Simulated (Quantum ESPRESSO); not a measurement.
## KCo2S2: which magnetic order is lowest

Wanted: the moments of KCo2S2 and the energy of each order that was tried.

Calculated with Quantum ESPRESSO 7.5; LDA with U = 3.5 eV on Co d (ortho-atomic projectors); plane waves with GBRV 1.5 LDA potentials, no spin-orbit coupling.

## Step 1: The starting structure

Symmetry: I4/mmm, No. 139, tetragonal system. The conventional cell has a = 3.673 Å, b = 3.673 Å, c = 13.655 Å, α = 90.00°, β = 90.00°, γ = 90.00°. Nearest to K lie 8 S at 3.27 Å. Nearest to Co lie 4 S at 2.33 Å and 4 Co at 2.60 Å. S has 4 Co at 2.33 Å and 4 K at 3.27 Å nearest. Farther neighbours and most contacts between anions are not listed.

The cell comes from Materials Project 2023-11-01, a database of computed structures, and need not be the stable phase.

## Step 2: Start 1: ferro ++

The signs are those of the starting moments on the seeded atoms, the atoms that are given a moment.

pw.in

```
&CONTROL
  calculation = 'scf'
  prefix = 'pwscf'
  outdir = './tmp'
  pseudo_dir = './pseudo'
  disk_io = 'nowf'
/
&SYSTEM
  ibrav = 0
  celldm(1) = 8
  nat = 5
  ntyp = 3
  ecutwfc = 40
  ecutrho = 280
  nbnd = 40
  occupations = 'smearing'
  smearing = 'fd'
  degauss = 0.00367493
  nspin = 2
  starting_magnetization(1) = 0
  starting_magnetization(2) = 0.1765
  starting_magnetization(3) = 0
/
&ELECTRONS
  conv_thr = 1d-08
  electron_maxstep = 150
  mixing_beta = 0.3
/
ATOMIC_SPECIES
K      39.0983 k_lda_v1.4.uspp.F.UPF
Co     58.9332 co_lda_v1.2.uspp.F.UPF
S      32.0600 s_lda_v1.4.uspp.F.UPF
CELL_PARAMETERS alat
  -0.4338573320660    0.4338573320660    1.6128105466903
   0.4338573320660   -0.4338573320660    1.6128105466903
   0.4338573320660    0.4338573320660   -1.6128105466903
ATOMIC_POSITIONS crystal
K       0.0000000000    0.0000000000    0.0000000000
Co      0.2500000000    0.7500000000    0.5000000000
Co      0.7500000000    0.2500000000    0.5000000000
S       0.6452704300    0.6452704300    0.0000000000
S       0.3547295700    0.3547295700    0.0000000000
K_POINTS automatic
8 8 8 0 0 0
HUBBARD {ortho-atomic}
U Co-3d 3.5000
```

Started as:

```sh
OMP_NUM_THREADS=1 mpirun -n 4 pw.x -nk 4 -in pw.in > pw.out
```

The program printed:

```text
Program PWSCF v.7.5 starts

     Message from routine setup:
     using ibrav=0 with symmetry is DISCOURAGED, use correct ibrav instead

     K-points division:     npool     =       4
     Subspace diagonalization in iterative solution of the eigenvalue problem:

     G-vector sticks info
     --------------------
     sticks:   dense  smooth     PW     G-vecs:    dense   smooth      PW
     Sum        2819    1609    581                49213    21271    4699

     Using Slab Decomposition

     bravais-lattice index     =            0
     lattice parameter (alat)  =       8.0000  a.u.
     unit-cell volume          =     621.7377 (a.u.)^3
     number of atoms/cell      =            5
     number of atomic types    =            3
     number of electrons       =        55.00
     number of Kohn-Sham states=           40
     kinetic-energy cutoff     =      40.0000  Ry
     charge density cutoff     =     280.0000  Ry
     scf convergence threshold =      1.0E-08
     mixing beta               =       0.3000
     number of iterations used =            8  plain     mixing
     Exchange-correlation=  SLA  PZ   NOGX NOGC
                           (   1   1   0   0   0   0   0)
     Hubbard projectors: ortho-atomic
     Hubbard parameters of DFT+U (Dudarev formulation) in eV:
     U(Co-3d) =  3.5000

     Internal variables: lda_plus_u =T, lda_plus_u_kind = 0

     Internal variables: orbital_resolved =F, hub_pot_fix =F, apply_U = F

     celldm(1)=   8.000000  celldm(2)=   0.000000  celldm(3)=   0.000000
     celldm(4)=   0.000000  celldm(5)=   0.000000  celldm(6)=   0.000000

     crystal axes: (cart. coord. in units of alat)
               a(1) = (  -0.433857   0.433857   1.612811 )
               a(2) = (   0.433857  -0.433857   1.612811 )
               a(3) = (   0.433857   0.433857  -1.612811 )

     reciprocal axes: (cart. coord. in units 2 pi/alat)
               b(1) = ( -0.000000  1.152453  0.310018 )
               b(2) = (  1.152453 -0.000000  0.310018 )
               b(3) = (  1.152453  1.152453  0.000000 )

     PseudoPot. # 1 for K  read from file:
     k_lda_v1.4.uspp.F.UPF
     Pseudo is Ultrasoft + core correction, Zval =  9.0
     Generated by new atomic code, or converted to UPF format
     Using radial grid of  841 points,  6 beta functions with:
                l(1) =   0
                l(2) =   0
                l(3) =   1
                l(4) =   1
                l(5) =   2
                l(6) =   2
     Q(r) pseudized with  6 coefficients,  rinner =    1.500   1.500   1.500
                                                       1.500   1.500

     PseudoPot. # 2 for Co read from file:
     co_lda_v1.2.uspp.F.UPF
     Pseudo is Ultrasoft + core correction, Zval = 17.0
     Generated by new atomic code, or converted to UPF format
     Using radial grid of  863 points,  6 beta functions with:
                l(1) =   0
                l(2) =   0
                l(3) =   1
                l(4) =   1
                l(5) =   2
                l(6) =   2
     Q(r) pseudized with  8 coefficients,  rinner =    1.200   1.200   1.200
                                                       1.200   1.200

     PseudoPot. # 3 for S  read from file:
     s_lda_v1.4.uspp.F.UPF
     Pseudo is Ultrasoft + core correction, Zval =  6.0
     Generated by new atomic code, or converted to UPF format
     Using radial grid of  907 points,  6 beta functions with:
                l(1) =   0
                l(2) =   0
                l(3) =   1
                l(4) =   1
                l(5) =   2
                l(6) =   2
     Q(r) pseudized with  8 coefficients,  rinner =    1.300   1.300   1.300
                                                       1.300   1.300

     atomic species   valence    mass     pseudopotential
     K                 9.00    39.09830     K ( 1.00)
     Co               17.00    58.93320     Co( 1.00)
     S                 6.00    32.06000     S ( 1.00)

     Starting magnetic structure
     atomic species   magnetization
     K               0.000
     Co              0.176
     S               0.000

     16 Sym. Ops., with inversion, found

   Cartesian axes

     site n.     atom                  positions (alat units)
         1        K      tau(   1) = (   0.0000000   0.0000000   0.0000000  )
         2        Co     tau(   2) = (   0.4338573  -0.0000000   0.8064053  )
         3        Co     tau(   3) = (  -0.0000000   0.4338573   0.8064053  )
         4        S      tau(   4) = (   0.0000000   0.0000000   2.0813979  )
         5        S      tau(   5) = (  -0.0000000  -0.0000000   1.1442232  )

     number of k points=    59  Fermi-Dirac smearing, width (Ry)=  0.0037
                       cart. coord. in units 2pi/alat
        k(    1) = (   0.0000000   0.0000000   0.0000000), wk =   0.0019531
        k(    2) = (   0.1440566   0.1440566   0.0000000), wk =   0.0078125
        k(    3) = (   0.2881131   0.2881131   0.0000000), wk =   0.0078125
        k(    4) = (   0.4321697   0.4321697   0.0000000), wk =   0.0078125
        k(    5) = (  -0.5762263  -0.5762263   0.0000000), wk =   0.0039062
        [... 54 further k-points ...]

     Dense  grid:    49213 G-vectors     FFT dimensions: (  75,  75,  75)

     Smooth grid:    21271 G-vectors     FFT dimensions: (  60,  60,  60)

     Check: negative core charge=   -0.000020
     Generating pointlists ...
     new r_m :   0.3185 (alat units)  2.5477 (a.u.) for type    1
     new r_m :   0.2268 (alat units)  1.8146 (a.u.) for type    2
     new r_m :   0.2268 (alat units)  1.8146 (a.u.) for type    3

     Initial potential from superposition of free atoms

     starting charge      52.4971, renormalised to      55.0000

     STARTING HUBBARD OCCUPATIONS:

     =================== HUBBARD OCCUPATIONS ===================
     ------------------------ ATOM    2 ------------------------
     Tr[ns(  2)] (up, down, total) =   5.00000  2.00000  7.00000
     Atomic magnetic moment for atom   2 =   3.00000
     [... lines left out ...]
     ------------------------ ATOM    3 ------------------------
     Tr[ns(  3)] (up, down, total) =   5.00000  2.00000  7.00000
     Atomic magnetic moment for atom   3 =   3.00000
     [... lines left out ...]
     Number of occupied Hubbard levels =   14.0000

     Atomic wfc used for Hubbard projectors are orthogonalized

     Starting wfcs are   42 randomized atomic wfcs

     Self-consistent Calculation

     iteration #  1     ecut=    40.00 Ry     beta= 0.30
     Davidson diagonalization with overlap
     ethr =  1.00E-02,  avg # of iterations =  7.4

     =================== HUBBARD OCCUPATIONS ===================
     ------------------------ ATOM    2 ------------------------
     Tr[ns(  2)] (up, down, total) =   3.89005  0.94700  4.83705
     Atomic magnetic moment for atom   2 =   2.94305
     [... lines left out ...]
     ------------------------ ATOM    3 ------------------------
     Tr[ns(  3)] (up, down, total) =   3.89005  0.94700  4.83705
     Atomic magnetic moment for atom   3 =   2.94305
     [... lines left out ...]
     Number of occupied Hubbard levels =    9.6741

     total energy              =    -694.57874778 Ry
     estimated scf accuracy    <      20.90994484 Ry

     total magnetization       =     5.72 Bohr mag/cell
     absolute magnetization    =     6.09 Bohr mag/cell

     iteration #  2     ecut=    40.00 Ry     beta= 0.30
     Davidson diagonalization with overlap
     ethr =  1.00E-02,  avg # of iterations =  3.2

     total energy              =    -699.31063626 Ry
     estimated scf accuracy    <      29.57979375 Ry

     total magnetization       =     0.38 Bohr mag/cell
     absolute magnetization    =     0.48 Bohr mag/cell

     iteration #  3     ecut=    40.00 Ry     beta= 0.30
     Davidson diagonalization with overlap
     ethr =  1.00E-02,  avg # of iterations =  2.0

     total energy              =    -701.60095403 Ry
     estimated scf accuracy    <       0.28660160 Ry

     total magnetization       =     5.00 Bohr mag/cell
     absolute magnetization    =     5.11 Bohr mag/cell

     [... further iterations left out ...]

     iteration # 18     ecut=    40.00 Ry     beta= 0.30
     Davidson diagonalization with overlap
     ethr =  1.94E-08,  avg # of iterations =  3.9

     total energy              =    -701.73138947 Ry
     estimated scf accuracy    <       0.00005094 Ry

     total magnetization       =     4.63 Bohr mag/cell
     absolute magnetization    =     4.74 Bohr mag/cell

     iteration # 19     ecut=    40.00 Ry     beta= 0.30
     Davidson diagonalization with overlap
     ethr =  1.94E-08,  avg # of iterations =  1.9

     total energy              =    -701.73140016 Ry
     estimated scf accuracy    <       0.00000018 Ry

     total magnetization       =     4.63 Bohr mag/cell
     absolute magnetization    =     4.74 Bohr mag/cell

     iteration # 20     ecut=    40.00 Ry     beta= 0.30
     Davidson diagonalization with overlap
     ethr =  3.35E-10,  avg # of iterations =  5.8

     total energy              =    -701.73140036 Ry
     estimated scf accuracy    <       0.00000007 Ry

     total magnetization       =     4.63 Bohr mag/cell
     absolute magnetization    =     4.74 Bohr mag/cell

     iteration # 21     ecut=    40.00 Ry     beta= 0.30
     Davidson diagonalization with overlap
     ethr =  1.26E-10,  avg # of iterations =  1.4

     Magnetic moment per site  (integrated on atomic sphere of radius R)
     atom   1 (R=0.318)  charge=  7.9728  magn=  0.0159
     atom   2 (R=0.227)  charge= 15.1976  magn=  2.0798
     atom   3 (R=0.227)  charge= 15.1976  magn=  2.0798
     atom   4 (R=0.227)  charge=  3.9090  magn=  0.1213
     atom   5 (R=0.227)  charge=  3.9090  magn=  0.1213

     End of self-consistent calculation

     =================== HUBBARD OCCUPATIONS ===================
     ------------------------ ATOM    2 ------------------------
     Tr[ns(  2)] (up, down, total) =   4.86226  2.75751  7.61977
     Atomic magnetic moment for atom   2 =   2.10476
     [... lines left out ...]
     ------------------------ ATOM    3 ------------------------
     Tr[ns(  3)] (up, down, total) =   4.86226  2.75751  7.61977
     Atomic magnetic moment for atom   3 =   2.10476
     [... lines left out ...]
     Number of occupied Hubbard levels =   15.2395

     Number of k-points >= 100: set verbosity='high' to print the bands.

     the Fermi energy is     8.5438 ev

!    total energy              =    -701.73140037 Ry
     estimated scf accuracy    <          6.1E-09 Ry
     smearing contrib. (-TS)   =      -0.00083553 Ry
     internal energy E=F+TS    =    -701.73056484 Ry

     The total energy is F=E-TS. E is the sum of the following terms:
     one-electron contribution =    -667.05292405 Ry
     hartree contribution      =     354.13087254 Ry
     xc contribution           =     -90.47469897 Ry
     ewald contribution        =    -298.57646001 Ry
     Hubbard energy            =       0.24264566 Ry

     total magnetization       =     4.63 Bohr mag/cell
     absolute magnetization    =     4.74 Bohr mag/cell

     convergence has been achieved in  21 iterations

=------------------------------------------------------------------------------=
   JOB DONE.
=------------------------------------------------------------------------------=
```

Wall time 2.9 min (4 MPI ranks of Intel Xeon 6975P-C (Granite Rapids), shared host); peak memory 0.86 GiB; 12 min of CPU time.

Spin moment in the atom's sphere by atom:

| atom | spin moment in the atom's sphere (μB) |
| --- | --- |
| K1 | 0.02 |
| Co2 | 2.08 |
| Co3 | 2.08 |
| S4 | 0.12 |
| S5 | 0.12 |

Read from the output:

| Property | Result |
| --- | --- |
| smearing term TS | 0.01137 eV |
| magnetization | 4.629 μB |
| absolute magnetization | 4.745 μB |
| final state | ferromagnetic |

[end of part 1 of 2]

[Logs and program files are shortened in this print: banners, set-up blocks, solver, clock and traceback lines can be left out without a mark of their own.]

[Logs are printed without paths, hosts, clocks, repeated set-up lines and the standing remarks that a program may print on its own settings, such as how far it seeks lower states.]

[Hosts, paths, dates, database ids (printed as entryN), source tags and the programs' standing remarks are cut or masked in the printed files.]

[Where a cell is said to come from a database of computed structures, the database is the Materials Project.]
